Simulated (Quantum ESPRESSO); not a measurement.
# Monolayer TlF: surface electronic structure, part 4 of 11

Aim: the bands that angle-resolved photoemission would see on monolayer TlF, and the vacuum level.

Quantum ESPRESSO 7.5; DFT, PBE, plane waves, ultrasoft GBRV pseudopotentials, scalar-relativistic (the session's first sound run).

So far, gap on the k-mesh (eV): step 2 (the crystal that the slab is cut from) 1.94; step 3 (relaxing the atoms) 2.71.

## 6. Projected DOS and spectra

projwfc.x splits the states by atom and shell, which the spectra need, since each shell has its own cross section.

The input, projwfc.in:

```
&projwfc
  prefix = 'pes'
  outdir = './tmp'
  filpdos = 'pes'
  ngauss = 0
  degauss = 0.00882
  DeltaE = 0.05
  Emin = -32.3
  Emax = 9.7
/
```

Started as:

```bash
OMP_NUM_THREADS=1 mpirun -n 8 projwfc.x -in projwfc.in > projwfc.out
```

The log of the run:

```text
[banner, memory and clock lines left out]
Program PROJWFC v.7.5 starts

          URL

     ./tmp/pes.save/

     IMPORTANT: XC functional enforced from input :
     Exchange-correlation= PBE
                           (   1   4   3   4   0   0   0)
     Any further DFT definition will be discarded
     Please, verify this is what you really want

     Check: negative core charge=   -0.000005

     negative rho (up, down):  5.295E-02 0.000E+00

     Gaussian broadening (read from input): ngauss,degauss=   0    0.008820

     Calling projwave ....
     one sub-group per band group will be used

     linear algebra parallelized on   4 procs

  Problem Sizes
  natomwfc =           13
  nx       =            7
  nbnd     =           18
  nkstot   =           34
  npwx     =          804
  nkb      =           26

     Atomic states used for projection
     (read from pseudopotential files):

     state #   1: atom   1 (Tl ), wfc  1 (l=2 m= 1)
     state #   2: atom   1 (Tl ), wfc  1 (l=2 m= 2)
     state #   3: atom   1 (Tl ), wfc  1 (l=2 m= 3)
     state #   4: atom   1 (Tl ), wfc  1 (l=2 m= 4)
     state #   5: atom   1 (Tl ), wfc  1 (l=2 m= 5)
     state #   6: atom   1 (Tl ), wfc  2 (l=0 m= 1)
     state #   7: atom   1 (Tl ), wfc  3 (l=1 m= 1)
     state #   8: atom   1 (Tl ), wfc  3 (l=1 m= 2)
     state #   9: atom   1 (Tl ), wfc  3 (l=1 m= 3)
     state #  10: atom   2 (F  ), wfc  1 (l=0 m= 1)
     state #  11: atom   2 (F  ), wfc  2 (l=1 m= 1)
     state #  12: atom   2 (F  ), wfc  2 (l=1 m= 2)
     state #  13: atom   2 (F  ), wfc  2 (l=1 m= 3)

 k =   0.0000000000  0.0000000000  0.0000000000
==== e(   1) =   -23.48826 eV ====
     psi = 0.960*[#  10]+0.035*[#   6]+0.004*[#   1]
    |psi|^2 = 0.999
==== e(   2) =   -12.40557 eV ====
     psi = 0.978*[#   1]+0.018*[#   5]+0.003*[#  10]
    |psi|^2 = 1.000
==== e(   3) =   -12.38436 eV ====
     psi = 0.996*[#   4]+0.003*[#   5]
    |psi|^2 = 1.000
==== e(   4) =   -12.32592 eV ====
     psi = 0.529*[#   2]+0.471*[#   3]
    |psi|^2 = 1.000
==== e(   5) =   -12.28886 eV ====
     psi = 0.529*[#   3]+0.471*[#   2]
    |psi|^2 = 1.000
==== e(   6) =   -12.08662 eV ====
     psi = 0.977*[#   5]+0.018*[#   1]+0.003*[#   4]
    |psi|^2 = 1.000
==== e(   7) =    -6.81045 eV ====
     psi = 0.961*[#   6]+0.035*[#  10]
    |psi|^2 = 0.997
==== e(   8) =    -5.38337 eV ====
     psi = 0.490*[#  13]+0.435*[#  12]+0.038*[#   9]+0.034*[#   8]
    |psi|^2 = 0.998
==== e(   9) =    -5.13569 eV ====
     psi = 0.504*[#  12]+0.448*[#  13]+0.024*[#   8]+0.021*[#   9]
    |psi|^2 = 0.996
==== e(  10) =    -5.11131 eV ====
     psi = 0.877*[#  11]+0.118*[#   7]
    |psi|^2 = 0.995
==== e(  11) =    -0.02618 eV ====
     psi = 0.870*[#   7]+0.114*[#  11]
    |psi|^2 = 0.984
==== e(  12) =     1.50874 eV ====

    |psi|^2 = 0.000
==== e(  13) =     2.68057 eV ====
     psi = 0.007*[#   7]+0.004*[#  11]
    |psi|^2 = 0.011
==== e(  14) =     2.73544 eV ====

    |psi|^2 = 0.000
==== e(  15) =     5.57108 eV ====
     psi = 0.001*[#   7]
    |psi|^2 = 0.002
==== e(  16) =     5.87976 eV ====

    |psi|^2 = 0.000
[...]
psi = 0.492*[#   8]+0.437*[#   9]+0.023*[#  12]+0.020*[#  13]
[...]
psi = 0.471*[#   9]+0.419*[#   8]+0.036*[#  13]+0.032*[#  12]
[...]
k =   0.0000000000  0.1252178789  0.0000000000
[...]
psi = 0.948*[#  10]+0.024*[#   6]+0.024*[#   9]+0.003*[#   1]
[...]
psi = 0.888*[#   1]+0.097*[#   4]+0.011*[#   5]+0.003*[#  10]+0.001*[#  13]

[...]
psi = 0.898*[#   4]+0.092*[#   1]+0.009*[#   5]
[...]
psi = 0.664*[#   3]+0.336*[#   2]
[...]
psi = 0.664*[#   2]+0.336*[#   3]
[...]
psi = 0.976*[#   5]+0.016*[#   1]+0.004*[#  12]+0.003*[#   4]
[...]
psi = 0.799*[#   6]+0.156*[#  13]+0.027*[#  10]+0.013*[#   9]+0.003*[#  12]

[...]
psi = 0.889*[#  12]+0.049*[#   8]+0.030*[#  13]+0.014*[#   6]+0.010*[#   9]
          +0.004*[#   5]+0.001*[#  10]
[...]
psi = 0.890*[#  11]+0.105*[#   7]
[...]
psi = 0.751*[#  13]+0.099*[#   6]+0.082*[#   9]+0.051*[#  12]+0.008*[#  10]

[...]
psi = 0.884*[#   7]+0.101*[#  11]
[...]
psi = 0.024*[#   9]+0.002*[#   6]+0.001*[#  13]
[...]
psi = 0.006*[#   7]+0.003*[#  11]
[...]
psi = 0.071*[#   9]+0.004*[#   6]+0.003*[#  13]
[...]
psi = 0.685*[#   9]+0.049*[#   6]+0.045*[#   8]+0.043*[#  13]+0.009*[#  10]

[...]
psi = 0.002*[#   7]
[...]
psi = 0.232*[#   8]+0.012*[#  12]+0.002*[#   9]
[...]
psi = 0.644*[#   8]+0.035*[#  12]+0.029*[#   9]+0.005*[#  13]+0.003*[#   6]

[...]
k =   0.0000000000  0.2504357578  0.0000000000
[...]
psi = 0.930*[#  10]+0.057*[#   9]+0.010*[#   6]+0.002*[#   1]
[...]
psi = 0.820*[#   1]+0.168*[#   4]+0.005*[#  13]+0.005*[#   5]+0.001*[#  10]

[...]
psi = 0.890*[#   3]+0.108*[#   2]+0.001*[#  11]
[...]
psi = 0.892*[#   2]+0.108*[#   3]
[...]
psi = 0.826*[#   4]+0.166*[#   1]+0.005*[#   5]+0.002*[#   6]
[...]
psi = 0.978*[#   5]+0.012*[#  12]+0.008*[#   1]+0.001*[#   4]
[...]
psi = 0.666*[#   6]+0.291*[#  13]+0.020*[#   9]+0.015*[#  10]+0.003*[#   4]
          +0.003*[#  12]
[...]
psi = 0.950*[#  12]+0.030*[#   8]+0.011*[#   5]+0.004*[#  13]
[...]
psi = 0.925*[#  11]+0.068*[#   7]+0.002*[#   3]
[...]
psi = 0.640*[#  13]+0.206*[#   6]+0.125*[#   9]+0.017*[#  10]+0.003*[#   1]

[...]
psi = 0.925*[#   7]+0.066*[#  11]
[...]
psi = 0.167*[#   9]+0.024*[#   6]+0.011*[#  13]+0.006*[#  10]
[...]
psi = 0.550*[#   9]+0.081*[#   6]+0.037*[#  13]+0.023*[#  10]+0.008*[#   8]

[...]
psi = 0.003*[#   7]
[...]
psi = 0.039*[#   9]+0.007*[#   6]+0.005*[#   8]+0.004*[#  13]+0.002*[#  10]

[...]
psi = 0.002*[#   7]
[...]
psi = 0.927*[#   8]+0.029*[#  12]+0.007*[#   9]+0.002*[#  13]+0.001*[#   6]
          +0.001*[#  10]
[...]
psi = 0.005*[#   8]+0.003*[#   9]
[...]
k =   0.0000000000  0.3756536367  0.0000000000
[...]
+0.002*[#   5]
[...]
+0.001*[#  12]
[...]
+0.001*[#   6]
[...]
+0.016*[#  12]+0.002*[#   4]+0.002*[#   5]
[...]
+0.006*[#   5]+0.002*[#  10]
[...]
+0.006*[#   8]+0.002*[#   5]+0.002*[#   1]
[...]
+0.004*[#  12]
[...]
k =   0.1250000000 -0.1178344066  0.0000000000
[...]
+0.001*[#  10]+0.001*[#   6]
[...]
+0.020*[#   9]+0.003*[#   5]
[...]
+0.008*[#  10]+0.003*[#   5]+0.001*[#   1]
[...]
k =   0.2500000000  0.0147669447  0.0000000000
[...]
+0.003*[#   1]+0.001*[#   9]
[...]
k =   0.2500000000  0.1399848236  0.0000000000
[...]
+0.014*[#  10]+0.004*[#   5]+0.002*[#   4]
[...]
+0.004*[#   6]+0.002*[#   4]
[...]
+0.012*[#  10]+0.007*[#   5]+0.003*[#   1]
[...]
k =   0.2500000000  0.2652027025  0.0000000000
[...]
+0.011*[#  10]+0.008*[#   5]
[...]
+0.009*[#   5]+0.005*[#  10]+0.004*[#   1]
[...]
+0.006*[#   5]+0.004*[#  10]+0.002*[#   4]
[...]
+0.004*[#   5]+0.003*[#   4]+0.002*[#  10]
[...]
+0.007*[#  10]+0.003*[#   4]+0.002*[#   5]
[...]
+0.007*[#   5]+0.004*[#  10]
[...]
+0.002*[#   8]+0.002*[#  10]+0.002*[#   5]
[...]
+0.005*[#  10]+0.004*[#   5]+0.003*[#   1]
[...]
+0.009*[#  13]+0.002*[#   5]+0.002*[#   4]
[...]
+0.006*[#   5]+0.002*[#  10]+0.001*[#   4]
[...]
+0.004*[#   9]+0.003*[#   5]+0.002*[#   1]
[...]
+0.007*[#   4]+0.004*[#  10]+0.003*[#   5]+0.001*[#   1]
[...]
+0.005*[#   6]+0.002*[#  10]+0.001*[#   4]
[...]
+0.005*[#   5]+0.004*[#  10]+0.003*[#   4]
[...]
+0.004*[#   6]+0.003*[#   4]+0.002*[#  10]
[...]
+0.005*[#   5]+0.003*[#  10]
[...]
+0.004*[#   1]+0.003*[#   5]
[...]
+0.003*[#  10]+0.001*[#   6]
[...]
k =   0.3750000000 -0.3535032197  0.0000000000
[...]
+0.007*[#  10]+0.003*[#   5]
[...]
+0.003*[#   1]+0.001*[#   5]
[...]
k =   0.3750000000 -0.2282853408  0.0000000000
[...]
+0.007*[#  10]+0.003*[#   4]+0.002*[#   5]
[...]
+0.006*[#   5]+0.004*[#  10]+0.001*[#   4]
[...]
+0.003*[#   9]+0.002*[#   5]+0.002*[#  10]
[...]
k =   0.3750000000 -0.1030674619  0.0000000000
[...]
+0.007*[#   6]+0.004*[#  10]
[...]
k =  -0.5000000000 -0.0295338894  0.0000000000
[...]
psi = 0.949*[#  13]+0.023*[#  12]+0.022*[#   5]
[...]
k =  -0.5000000000  0.0956839895  0.0000000000
[...]
psi = 0.968*[#   2]+0.029*[#   3]+0.003*[#  11]
[...]
+0.001*[#   1]
[...]
+0.001*[#   8]
[...]
psi = 0.867*[#   8]+0.068*[#  10]+0.043*[#  13]
[...]
psi = 0.996*[#   7]
[...]
psi = 0.004*[#  11]
[...]
psi = 0.063*[#   9]+0.001*[#   6]+0.001*[#  12]
[...]
k =  -0.5000000000  0.2209018684  0.0000000000
[...]
psi = 0.943*[#  10]+0.049*[#   8]+0.006*[#   5]
[...]
psi = 0.941*[#   1]+0.045*[#   4]+0.009*[#   5]+0.004*[#  12]
[...]
psi = 0.904*[#   2]+0.094*[#   3]+0.001*[#  11]
[...]
psi = 0.971*[#   5]+0.013*[#  13]+0.009*[#   1]+0.005*[#  10]
[...]
+0.001*[#   5]
[...]
+0.001*[#   9]
[...]
+0.001*[#   8]
[...]
psi = 0.992*[#   7]
[...]
psi = 0.818*[#   8]+0.115*[#  13]+0.041*[#  10]+0.005*[#   9]+0.002*[#   6]
          +0.002*[#  12]+0.001*[#   5]
[...]
psi = 0.841*[#   9]+0.083*[#  12]+0.024*[#   6]+0.004*[#   8]+0.002*[#  10]
          +0.001*[#  13]
[...]
psi = 0.003*[#  11]
[...]
k =  -0.5000000000  0.3461197473  0.0000000000
[...]
psi = 0.971*[#  10]+0.017*[#   8]+0.010*[#   5]
[...]
psi = 0.982*[#   1]+0.012*[#   5]+0.003*[#   4]+0.002*[#   6]+0.001*[#  12]

[...]
psi = 0.973*[#   5]+0.012*[#   1]+0.010*[#  10]+0.004*[#  13]
[...]
psi = 0.482*[#  12]+0.351*[#   6]+0.145*[#   9]+0.018*[#  13]+0.001*[#   4]

[...]
psi = 0.795*[#  13]+0.172*[#   8]+0.017*[#  12]+0.003*[#   5]+0.003*[#  10]
          +0.002*[#   9]+0.001*[#   6]
[...]
psi = 0.633*[#   6]+0.328*[#  12]+0.029*[#   9]+0.003*[#   1]+0.002*[#  13]

[...]
psi = 0.988*[#   7]+0.001*[#  11]
[...]
psi = 0.703*[#   8]+0.147*[#  13]+0.096*[#   9]+0.028*[#  12]+0.011*[#  10]
          +0.003*[#   6]
[...]
psi = 0.716*[#   9]+0.135*[#  12]+0.096*[#   8]+0.025*[#  13]+0.008*[#   6]
          +0.003*[#  10]
[...]
psi = 0.002*[#  11]
[...]
psi = 0.001*[#  13]
[...]
psi = 0.003*[#   7]
[...]
k =  -0.5000000000 -0.5304054050  0.0000000000
[...]
psi = 0.986*[#  10]+0.012*[#   5]
[...]
psi = 0.529*[#   2]+0.470*[#   3]
[...]
psi = 0.529*[#   3]+0.470*[#   2]
[...]
psi = 0.984*[#   1]+0.013*[#   5]+0.002*[#   6]
[...]
psi = 0.971*[#   5]+0.013*[#   1]+0.012*[#  10]+0.003*[#   4]
[...]
psi = 0.997*[#   4]+0.003*[#   5]
[...]
psi = 0.425*[#  13]+0.378*[#  12]+0.103*[#   9]+0.091*[#   8]
[...]
psi = 0.419*[#  12]+0.372*[#  13]+0.109*[#   8]+0.097*[#   9]
[...]
psi = 0.996*[#   6]+0.003*[#   1]
[...]
psi = 0.991*[#  11]+0.001*[#   7]
[...]
==== e(  11) =     2.24951 eV ====
     psi = 0.989*[#   7]+0.001*[#  11]
    |psi|^2 = 0.990
==== e(  12) =     2.33821 eV ====
     psi = 0.417*[#   8]+0.371*[#   9]+0.107*[#  12]+0.095*[#  13]
    |psi|^2 = 0.990
==== e(  13) =     3.00596 eV ====
     psi = 0.421*[#   9]+0.374*[#   8]+0.099*[#  13]+0.088*[#  12]
    |psi|^2 = 0.983
==== e(  14) =     5.69747 eV ====

    |psi|^2 = 0.000
==== e(  15) =     6.25944 eV ====

    |psi|^2 = 0.000
==== e(  16) =     6.28671 eV ====

    |psi|^2 = 0.000
==== e(  17) =     6.56170 eV ====

    |psi|^2 = 0.001
==== e(  18) =     6.86821 eV ====
     psi = 0.002*[#  11]
    |psi|^2 = 0.002

Lowdin Charges:

     Atom #   1: total charge =  12.4229, s =  1.8611,
     Atom #   1: total charge =  12.4229, p =  0.5650, pz=  0.0689, px=  0.2474, py=  0.2488,
     Atom #   1: total charge =  12.4229, d =  9.9968, dz2=  1.9995, dxz=  1.9998, dyz=  1.9998, dx2-y2=  1.9988, dxy=  1.9989,
     Atom #   2: total charge =   7.5391, s =  1.9175,
     Atom #   2: total charge =   7.5391, p =  5.6216, pz=  1.9173, px=  1.8525, py=  1.8518,
     Atom #   2: total charge =   7.5391, d =  0.0000, dz2=  0.0000, dxz=  0.0000, dyz=  0.0000, dx2-y2=  0.0000, dxy=  0.0000,
     Spilling Parameter:   0.0019
```

The job ended after 1.1 s (8 MPI ranks of Arm Neoverse N1, shared host).

This step gave:

```yaml
zero_of_energy: valence-band maximum
gap_from_the_dos_mesh: 2.707 eV
share_of_occupied_states_in_no_projected_shell: 0.0019 of the occupied states in the window
```

The DOS has structure finer than the step of the table below, so its rows give means over 1 eV, whole bins alone (the curve runs from -21.1 to 7.81 eV). Peaks (eV: height): total -20.7: 8.56, -9.6: 28.4, -2.1: 8.22, 7.1: 3.62; Tl 5d -9.6: 28.4; F 2p -2.1: 7.88; Tl 6s -4.7: 1.43, -1.7: 0.408, -0.9: 0.549, -0.6: 0.546; Tl 6p 3.1: 1.61, 3.5: 2.37, 3.9: 1.86, 7.7: 1.5.

The DOS by E, zero at the valence-band maximum; means over each step; values in states/eV/cell:

| E (eV) | total | Tl 5d | F 2p | Tl 6s | Tl 6p | F 2s |
| --- | --- | --- | --- | --- | --- | --- |
| -20 | 0.0403 | 1.7e-4 | 0 | 1.4e-4 | 0.00216 | 0.0378 |
| -19 | 0 | 0 | 0 | 0 | 0 | 0 |
| -18 | 0 | 0 | 0 | 0 | 0 | 0 |
| -17 | 0 | 0 | 0 | 0 | 0 | 0 |
| -16 | 0 | 0 | 0 | 0 | 0 | 0 |
| -15 | 0 | 0 | 0 | 0 | 0 | 0 |
| -14 | 0 | 0 | 0 | 0 | 0 | 0 |
| -13 | 0 | 0 | 0 | 0 | 0 | 0 |
| -12 | 0 | 0 | 0 | 0 | 0 | 0 |
| -11 | 0 | 0 | 0 | 0 | 0 | 0 |
| -10 | 6.87 | 6.85 | 0.0245 | 0.00240 | 0.00228 | 0.00271 |
| -9 | 3.12 | 3.10 | 0.0158 | 0.00256 | 0.00208 | 0.00483 |
| -8 | 0 | 0 | 0 | 0 | 0 | 0 |
| -7 | 0 | 0 | 0 | 0 | 0 | 0 |
| -6 | 0 | 0 | 0 | 0 | 0 | 0 |
| -5 | 1.09 | 0.00929 | 0.367 | 0.661 | 0.0463 | 0.00813 |
| -4 | 0.877 | 0.00324 | 0.284 | 0.503 | 0.0744 | 0.0105 |
| -3 | 1.12 | 0.00553 | 0.954 | 0.0121 | 0.140 | 0.00201 |
| -2 | 3.38 | 0.0178 | 3.05 | 0.148 | 0.134 | 0.00397 |
| -1 | 1.10 | 0.00713 | 0.663 | 0.368 | 0.0505 | 0.00733 |
| 0 | 0.433 | 0.00311 | 0.260 | 0.154 | 0.0118 | 0.00163 |
| 1 | 0 | 0 | 0 | 0 | 0 | 0 |
| 2 | 7.3e-4 | 0 | 8.1e-5 | 0 | 6.3e-4 | 0 |
| 3 | 1.17 | 2.5e-4 | 0.0622 | 8.1e-5 | 1.08 | 0.0113 |
| 4 | 1.64 | 8.3e-4 | 0.0485 | 0.0305 | 1.34 | 0.0328 |
| 5 | 1.52 | 6.0e-4 | 0.0725 | 0.0469 | 0.810 | 0.0201 |
| 6 | 2.59 | 5.2e-4 | 0.0791 | 0.0280 | 0.653 | 0.00744 |
| 7 | 2.63 | 2.9e-4 | 0.0299 | 0.0126 | 0.389 | 0.00225 |

This run's widths, added to any smearing of the DOS itself: Gaussian 0.6 eV, Lorentzian 0.2 eV plus 0.05 an eV of depth. The intensity by binding energy, zero at the valence-band maximum; values in % of the maximum within 13 eV:

| binding energy (eV) | 21.2 eV | 40.8 eV | 100 eV | 1486.7 eV | 9251.7 eV |
| --- | --- | --- | --- | --- | --- |
| -1 | 1.17 | 0.335 | 0.957 | 0.203 | 0.246 |
| 0 | 9.94 | 1.77 | 6.96 | 0.729 | 1.39 |
| 1 | 24.9 | 4.20 | 17.2 | 1.51 | 2.91 |
| 2 | 88.7 | 14.9 | 62.4 | 2.56 | 2.02 |
| 3 | 35.2 | 6.07 | 24.5 | 1.37 | 1.36 |
| 4 | 13.3 | 2.49 | 8.96 | 1.78 | 3.95 |
| 5 | 12.4 | 2.65 | 8.68 | 2.21 | 4.82 |
| 6 | 1.55 | 1.53 | 2.33 | 1.44 | 1.67 |
| 7 | 0.641 | 2.63 | 2.97 | 2.58 | 2.65 |
| 8 | 0.378 | 7.08 | 7.30 | 7.06 | 7.09 |
| 9 | - | 48.8 | 48.9 | 48.8 | 48.8 |
| 10 | - | 64.6 | 64.6 | 64.6 | 64.6 |
| 11 | - | 8.57 | 8.69 | 8.58 | 8.58 |
| 12 | - | 2.85 | 2.97 | 2.87 | 2.86 |
| 13 | - | 1.42 | 1.55 | 1.45 | 1.44 |
| 14 | - | 0.857 | 1.01 | 0.897 | 0.875 |
| 15 | - | 0.576 | 0.765 | 0.635 | 0.604 |
| 16 | - | 0.419 | 0.677 | 0.510 | 0.461 |
| 17 | - | 0.327 | 0.720 | 0.477 | 0.396 |
| 18 | - | 0.280 | 0.985 | 0.562 | 0.410 |
| 19 | - | 0.294 | 1.96 | 0.981 | 0.610 |
| 20 | - | 0.554 | 6.86 | 3.18 | 1.76 |
| 21 | - | 0.620 | 8.94 | 4.09 | 2.22 |

Maxima picked by a test of local sharpness, so broad peaks and shoulders can be missing; peaks within 0.45 eV of a curve's cut are left out. Valence peaks, by row:

| photon energy (eV) | binding energy (eV) | height (% of the maximum within 13 eV) | main shell | its share (%) |
| --- | --- | --- | --- | --- |
| 21.2 | 4.565 | 18.34 | F 2p | 81.54 |
| 21.2 | 2.215 | 100 | F 2p | 98.13 |
| 40.8 | 9.565 | 100 | Tl 5d | 99.82 |
| 40.8 | 2.215 | 16.76 | F 2p | 96.16 |
| 100 | 9.565 | 100 | Tl 5d | 99.15 |
| 100 | 4.565 | 12.17 | F 2p | 86.96 |
| 100 | 2.215 | 70.24 | F 2p | 98.85 |
| 1487 | 9.565 | 100 | Tl 5d | 99.91 |
| 9252 | 9.565 | 100 | Tl 5d | 99.91 |
| 9252 | 4.565 | 6.768 | Tl 6s | 84.08 |

The intensity has structure finer than the step of the table below, so its rows give means over 1 eV, whole bins alone (the curve runs from -21.1 to 1.41 eV). Peaks (eV: height): F K -2.2: 98.9; F K, E along x -4.6: 19.2, -2.4: 59.1; F K, E along y -4.6: 19.8, -2.4: 57.7, -0.6: 26.9; F K, E along z -2.1: 194.

Shapes are the site's partial DOS without matrix elements, which overweights lines from ligand s bands. The intensity by emission energy less the core level's binding energy, zero at the valence-band maximum; means over each step; values in % of the unpolarised maximum:

| emission energy less the core level's binding energy (eV) | F K | F K, E along x | F K, E along y | F K, E along z |
| --- | --- | --- | --- | --- |
| -20 | 0.0257 | 0.0268 | 0.0269 | 0.0232 |
| -19 | 0.0285 | 0.0296 | 0.0297 | 0.0261 |
| -18 | 0.0324 | 0.0337 | 0.0338 | 0.0295 |
| -17 | 0.0373 | 0.0390 | 0.0391 | 0.0337 |
| -16 | 0.0434 | 0.0456 | 0.0458 | 0.0389 |
| -15 | 0.0515 | 0.0544 | 0.0547 | 0.0453 |
| -14 | 0.0623 | 0.0664 | 0.0668 | 0.0537 |
| -13 | 0.0778 | 0.0841 | 0.0846 | 0.0648 |
| -12 | 0.103 | 0.114 | 0.115 | 0.0808 |
| -11 | 0.165 | 0.192 | 0.194 | 0.111 |
| -10 | 0.571 | 0.727 | 0.742 | 0.245 |
| -9 | 0.558 | 0.712 | 0.727 | 0.235 |
| -8 | 0.333 | 0.383 | 0.388 | 0.227 |
| -7 | 0.491 | 0.574 | 0.581 | 0.318 |
| -6 | 1.15 | 1.46 | 1.48 | 0.504 |
| -5 | 8.18 | 11.6 | 12.0 | 0.932 |
| -4 | 9.27 | 12.7 | 12.8 | 2.33 |
| -3 | 27.9 | 33.1 | 33.0 | 17.5 |
| -2 | 63.4 | 40.3 | 39.4 | 111 |
| -1 | 18.6 | 24.2 | 24.2 | 7.40 |
| 0 | 7.91 | 10.8 | 11.2 | 1.71 |

Window up to 7.8 eV. Shell moments, by row:

| element | shell | occupied states an atom | centre of occupied part (eV) | rms width of occupied part (eV) | centre up to the window's top (eV) | rms width up to the window's top (eV) |
| --- | --- | --- | --- | --- | --- | --- |
| Tl | 5d | 10 | -9.546 | 0.594 | -9.542 | 0.6424 |
| Tl | 6s | 1.861 | -3.352 | 2.229 | -2.758 | 3.104 |
| Tl | 6p | 0.565 | -6.121 | 7.001 | 3.71 | 4.324 |
| F | 2s | 1.918 | -20.36 | 2.417 | -19.4 | 5.357 |
| F | 2p | 5.622 | -2.357 | 1.203 | -1.959 | 2.072 |

The broadened DOS, unweighted empty DOS by E, zero at the valence-band maximum; read off at these points:

| E (eV) | broadened DOS, unweighted empty DOS (states/eV/cell) |
| --- | --- |
| 1.750 | 2.3e-4 |
| 2.000 | 0.00557 |
| 2.250 | 0.0522 |
| 2.500 | 0.263 |
| 2.750 | 0.696 |
| 3.000 | 1.18 |
| 3.250 | 1.54 |
| 3.500 | 1.69 |
| 3.750 | 1.68 |
| 4.000 | 1.66 |
| 4.250 | 1.64 |
| 4.500 | 1.67 |
| 4.750 | 1.66 |
| 5.000 | 1.55 |
| 5.250 | 1.60 |
| 5.500 | 2.14 |
| 5.750 | 2.61 |
| 5.860 | 2.65 |
| 6.000 | 2.57 |
| 6.250 | 2.41 |
| 6.500 | 2.49 |
| 6.750 | 2.63 |
| 7.000 | 2.72 |
| 7.060 | 2.72 |
| 7.250 | 2.64 |

Recipe: projected DOS times atomic cross section and asymmetry factor (linear light, 54.7° from the polarisation), occupied states only, a Lorentzian width of 0.2 eV growing by 0.05 eV per eV of binding energy, and a resolution of 0.6 eV. Each atom is damped by exp[−depth/(λ cos θ)], θ = 0° from the normal, λ from the universal curve. Curves are cut 10 eV under the photon energy, above any shell that the free atom's threshold puts out of reach, or at the lower edge of the window: 8.5 eV at 21.2 eV, 21.1 eV at 40.8 eV, 21.1 eV at 100 eV, 21.1 eV at 1486.7 eV and 21.1 eV at 9251.7 eV. Matrix elements of the solid and inelastic losses aren't modelled, nor non-dipole terms, which matter above 3 keV.

(Part 4 of 11 ends here.)

[Logs are printed without paths, hosts, clocks, repeated set-up lines and the standing remarks that a program may print on its own settings, such as how far it seeks lower states.]

[Hosts, paths, dates, database ids (printed as entryN), source tags and the programs' standing remarks are cut or masked in the printed files.]

[Maps of the electrostatic potential energy from the unnamed code leave out the sawtooth potential of an applied field or a dipole correction, so their vacuum need not be flat; work functions include it.]
